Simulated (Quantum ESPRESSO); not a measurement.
Entries from a set of simulations; values are calculated unless marked as measured.

**BaTiO3 (Pm-3m): modes at Γ and the response to a field**

The structure is cubic, space group Pm-3m (No. 221). Conventional cell: a = 4.027 Å, b = 4.027 Å, c = 4.027 Å, α = 90.00°, β = 90.00°, γ = 90.00°. Ba has 12 O at 2.85 Å nearest. Ti has 6 O at 2.01 Å nearest. Nearest to O lie 2 Ti at 2.01 Å and 4 Ba at 2.85 Å. Farther neighbours and most contacts between anions are not listed.

| Property | Result |
| --- | --- |
| method | DFT PBE, scalar-relativistic, plane waves, GBRV ultrasoft pseudopotentials |
| program | Quantum ESPRESSO 7.5 |
| settings of one run | cutoff 55 Ry, 8×8×8 k-mesh, fixed occupations, response threshold 1.00e-18, field response on, q point (0, 0, 0) |
| notes | These are harmonic frequencies at zero temperature: anharmonic shifts and linewidths and thermal expansion are left out. Spin-orbit coupling is left out, which can matter for the heavy elements here. |
| space group after relaxation | Pm-3m |
| volume per atom | 13.1 Å³ |
| gap on the k-mesh | 1.76 eV |
| highest optical zone-centre mode (no LO-TO term) | 452.6 cm⁻¹ |
| lowest optical zone-centre mode | -248.6 cm⁻¹ |
| highest mode moved by the LO-TO term | 623.5 cm⁻¹ |
| mean high-frequency dielectric constant | 6.73 |
| largest Born charge in size (third of the trace) | 7.41 e |
| imaginary optical modes at the zone centre (no q mesh in this session) | yes |

At the PBE level the optical modes of BaTiO3 (Pm-3m) at the zone centre (no LO-TO term) run from 249i to 453 cm⁻¹, so the structure is a saddle point, with 3 modes beyond 10i cm⁻¹ there. Along the directions run, the highest mode that the macroscopic field moves lies at 624 cm⁻¹.

Measured cost of this study's runs, whether or not they are used above (PBE, BaTiO3, 5 atoms), on shared hosts:

| program | run | k-mesh | cutoff | hardware | runs | wall time |
| --- | --- | --- | --- | --- | --- | --- |
| Quantum ESPRESSO's pw.x | SCF | 4×4×4 | 55 Ry | 4 MPI ranks of Arm Neoverse V1 | 1 | 12 s |
| Quantum ESPRESSO's pw.x | cell relaxation | 6×6×6 | 66 Ry | 4 MPI ranks of Arm Neoverse V1 | 1 | 2.2 min |
| Quantum ESPRESSO's pw.x | SCF | 8×8×8 | 55 Ry | 4 MPI ranks of Arm Neoverse V1 | 7 | 31 s to 3.1 min each |
| Quantum ESPRESSO's ph.x | phonons by linear response | 8×8×8 | 55 Ry | 4 MPI ranks of Arm Neoverse V1 | 1 | 15 min |
| Quantum ESPRESSO's dynmat.x | zone-centre modes, IR and Raman | 8×8×8 | 55 Ry | 1 thread of Arm Neoverse V1 | 2 | 0.45 s each |

Each time is that of one step. Some steps read the files of earlier runs, which need not all be listed here.

[Hosts, paths, dates, database ids (printed as entryN), source tags and the programs' standing remarks are cut or masked in the printed files.]
